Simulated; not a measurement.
# How many bands does the GW gap of CdIn2S4 (Cadmoindite) need?, part 2 of 2

Wanted: a G0W0 gap for CdIn2S4 (Cadmoindite) that is converged in bands and cutoff, or an estimate of the limit.

G0W0 on LDA, plane waves, PAW. Known limits of the many-body steps: not at the basis limit; no spin-orbit coupling; coarse k mesh.

So far. Step 4 (1059 empty bands, screening to 130 eV): Against the run with 2×2×2 mesh, 492 empty bands, screening to 78 eV, the gap moves by +0.019 eV.

**5. Changing the frequency model: 2×2×2 mesh, 1059 empty bands, screening to 130 eV, plasmon pole**

A plasmon pole stands in for the full frequency dependence of the screening; this run shows what that costs in accuracy.

Contents of input.yaml:

```yaml
crystal:
  lattice:
    - [0.0, 5.3985, 5.3985]
    - [5.3985, 0.0, 5.3985]
    - [5.3985, 5.3985, 0.0]
  atoms:
    - { symbol: Cd, position: [0.0, 0.0, 0.0] }
    - { symbol: Cd, position: [0.25, 0.25, 0.25] }
    - { symbol: In, position: [0.625, 0.625, 0.625] }
    - { symbol: In, position: [0.125, 0.625, 0.625] }
    - { symbol: In, position: [0.625, 0.625, 0.125] }
    - { symbol: In, position: [0.625, 0.125, 0.625] }
    - { symbol: S, position: [0.386, 0.386, 0.386] }
    - { symbol: S, position: [0.408, 0.864, 0.864] }
    - { symbol: S, position: [0.386, 0.386, 0.842] }
    - { symbol: S, position: [0.864, 0.408, 0.864] }
    - { symbol: S, position: [0.842, 0.386, 0.386] }
    - { symbol: S, position: [0.864, 0.864, 0.864] }
    - { symbol: S, position: [0.386, 0.842, 0.386] }
    - { symbol: S, position: [0.864, 0.864, 0.408] }
kpoints:
  mp_grid: { grid: [2, 2, 2] }
hamiltonian:
  xc: lda
scf:
  occupations: { method: fixed }
gw:
  n_empty_bands: 1059
  ecut_chi: 130.0
  qp_bands: [v4, c4]
  qp_kpoints: band_edges
  screening: { model: godby_needs }
```

On the command line:

```bash
> dft run input.yaml --threads 3 --pin off --max-ram 92160MiB --backend cuda --events-out ev --progress --plain --runs-dir out --devices 1 --max-vram 13GiB
```

Numbers of over 12 decimals in the logs are rounded to 6 here.

Output:

```text
GPUs: using 1 of 1 available (devices: 1).
[...]
GPU FFT provider: cuFFT
GPU libraries: cuBLAS 13.8.2, cuFFT 12.4.0, cuSOLVER 12.3.4
Crystal: 14 atoms, lattice volume = 314.666 Å³
Basis set: ecut = 420 eV, 6183 PW (Γ)
Bands: 84, of which v1, the nominal top of the filled ones, is band 70 counted from 1 (69 counted from 0)
Symmetry: 48 space group operations
[...]
k-points: 3 of 8
[...]
0    74      8.7199    -9.4812    -3.7166   -13.6530  0.8028     9.1761     9.1751  root
[...]
2    71     10.1080   -10.7336    -4.1695   -15.5137  0.7925    10.7210    10.7186  root
     2    72     10.1080   -10.7336    -4.1695   -15.5137  0.7925    10.7210    10.7186  root
     2    73     10.3775   -10.5267    -4.2316   -15.3882  0.7898    11.0097    11.0074  root
     2    74     10.3775   -10.5267    -4.2316   -15.3882  0.7898    11.0097    11.0074  root
[key lines of the parts left out:]
SCF converged after 7 iterations
Free energy (F): -45028.917185 eV
Fermi energy:    6.767296 eV
```

Elapsed: 22 s, on 1 × NVIDIA H100 80GB HBM3 (shared by 6 runs) with 3 threads of AMD EPYC 7R13 (Zen 3), shared host; peak memory 2.7 GiB; 41 s of CPU time.

Numbers from this step:

```
bands summed                                 : 1129
plasmon-pole fit frequency                   : 24.77 eV
RPA ε∞ on this mesh (eigenvalues)            : 12.37, 12.37, 12.37
plane waves in the screening matrix          : 1067
G0W0 gap on the mesh                         : 2.171 eV
k of the valence top                         : 0, 0, -0.5
k of the conduction bottom                   : 0, 0, 0
starting gap on the mesh                     : 1.173 eV
least direct G0W0 gap on the computed points : 2.237 eV
```

Against the run with 2×2×2 mesh, 1059 empty bands, screening to 130 eV, the gap moves by +0.04 eV.

**6. Changing the files and raising the bands: 2×2×2 mesh, 1569 empty bands, screening to 169 eV, hard PAW files**

Other atomic data (hard PAW) test the pseudisation: the cutoff goes from 420 to 710 eV and the valence electrons from 140 to 172, which opens shells that were frozen. Bands and screening cutoff change too, so the step is no clean test of the files.

Changes to input.yaml since step 5:

```diff
@@ -24,2 +24,3 @@
   xc: lda
+  pseudopotentials: { kind: paw, source: dft }
 scf:
@@ -27,6 +28,6 @@
 gw:
-  n_empty_bands: 1059
-  ecut_chi: 130.0
+  n_empty_bands: 1569
+  ecut_chi: 169.0
   qp_bands: [v4, c4]
   qp_kpoints: band_edges
-  screening: { model: godby_needs }
+  screening: { model: contour_deformation }
```

Output:

```text
GPUs: using 1 of 1 available (devices: 1).
[...]
GPU FFT provider: cuFFT
GPU libraries: cuBLAS 13.8.2, cuFFT 12.4.0, cuSOLVER 12.3.4
Crystal: 14 atoms, lattice volume = 314.666 Å³
Basis set: ecut = 710 eV, 13539 PW (Γ)
Bands: 104, of which v1, the nominal top of the filled ones, is band 86 counted from 1 (85 counted from 0)
Symmetry: 48 space group operations
[...]
k-points: 3 of 8
[...]
0    90      9.3774    -9.4843    -3.8315   -13.6579  0.7724     9.7222     9.7195  root
[...]
2    87     10.7657   -10.7373    -4.3376   -15.5190  0.7572    11.2153    11.2098  root
     2    88     10.7657   -10.7373    -4.3376   -15.5190  0.7572    11.2153    11.2098  root
     2    89     11.0349   -10.5265    -4.4058   -15.3905  0.7539    11.4991    11.4930  root
     2    90     11.0349   -10.5265    -4.4058   -15.3905  0.7539    11.4991    11.4930  root
[key lines of the parts left out:]
SCF converged after 9 iterations
Free energy (F): -58508.460496 eV
Fermi energy:    7.424095 eV
```

Run time: 32 s. Hardware: 1 × NVIDIA H100 80GB HBM3 (shared by 6 runs) with 3 threads; peak memory 4.1 GiB.

This step gave:

```
bands summed                                 : 1655
RPA ε∞ on this mesh (eigenvalues)            : 12.36, 12.36, 12.36
plane waves in the screening matrix          : 1471
G0W0 gap on the mesh                         : 2.127 eV
k of the valence top                         : 0, 0, -0.5
k of the conduction bottom                   : 0, 0, 0
starting gap on the mesh                     : 1.175 eV
least direct G0W0 gap on the computed points : 2.182 eV
```

Against the run with 2×2×2 mesh, 1059 empty bands, screening to 130 eV, the gap moves by −0.0001 eV.

**7. The runs together**

Times are wall times on 1 × NVIDIA H100 80GB HBM3 (shared by 6 runs) with 3 threads of AMD EPYC 7R13 (Zen 3), shared host, good to a factor of about two.

```tsv
mesh	files	frequency	bands summed	cutoff (eV)	start (eV)	G0W0 (eV)	time	host memory (GiB)
2×2×2	default PAW	contour deformation	244	39	1.173	2.142	11 s	1.2
2×2×2	default PAW	contour deformation	562	78	1.173	2.108	13 s	1.6
2×2×2	default PAW	contour deformation	1129	130	1.173	2.127	35 s	2.3
2×2×2	default PAW	plasmon pole	1129	130	1.173	2.171	22 s	2.7
2×2×2	hard PAW	contour deformation	1655	169	1.175	2.127	32 s	4.1
```

How the two edges are built up, in eV (the quasiparticle level is the starting level plus Σx plus Σc less Vxc):

```tsv
run	edge	start	Σx	Σc	Vxc	Z	QP
244 bands	valence top	6.77	-19.30	2.76	-16.69	0.74	6.92
244 bands	conduction bottom	7.94	-10.71	-3.53	-15.36	0.78	9.06
562 bands	valence top	6.77	-19.30	2.43	-16.69	0.74	6.58
562 bands	conduction bottom	7.94	-10.71	-3.90	-15.36	0.78	8.69
1129 bands	valence top	6.77	-19.30	2.18	-16.69	0.73	6.33
1129 bands	conduction bottom	7.94	-10.71	-4.13	-15.36	0.78	8.46
```

**8. Summary of results**

```yaml
244_bands_39_ev: 2.142 eV
562_bands_78_ev: 2.108 eV
1129_bands_130_ev: 2.127 eV
mesh_and_start: 2×2×2, LDA
```

What this shows: From 244 to 1129 bands the gap moves by −0.01 eV while the time grows 3.2-fold. Σc changes by −0.58 eV at the valence top and −0.60 eV at the conduction bottom, so the levels themselves move more than the gap between them. The gap turns back along the series, so no limit is drawn from it. The plasmon-pole model gives +0.04 eV against contour deformation, 5 % of the correction. With hard PAW files and 1655 bands the gap is 2.13 eV. The 2×2×2 mesh misses a band edge: over a band path and its finer mesh (run apart) the LDA gap is 1.14 eV, so the G0W0 gap over the zone may lie about 0.03 eV below its value on the mesh. The 2×2×2 mesh is coarse for this cell (its supercell is 15 Å along the shortest edge). The RPA ε∞ on it, from the LDA start, is 12.37; such meshes misread the long-range screening, most where the gap is narrow. The many-body steps are scalar-relativistic: spin-orbit coupling is not in them.

[Paths, hosts, dates, memory and timing lines, banners, echoed tables and standing remarks are left out of the program output.]

[Logs are printed without paths, hosts, clocks, repeated set-up lines and the standing remarks that a program may print on its own settings, such as how far it seeks lower states.]

[Runs of the session that timed out or met a known fault of the program may be left out.]

[Cells called generated may have been cut or substituted from an entry of the Crystallography Open Database or the Materials Project.]

[Hosts, paths, dates, database ids (printed as entryN), source tags and the programs' standing remarks are cut or masked in the printed files.]
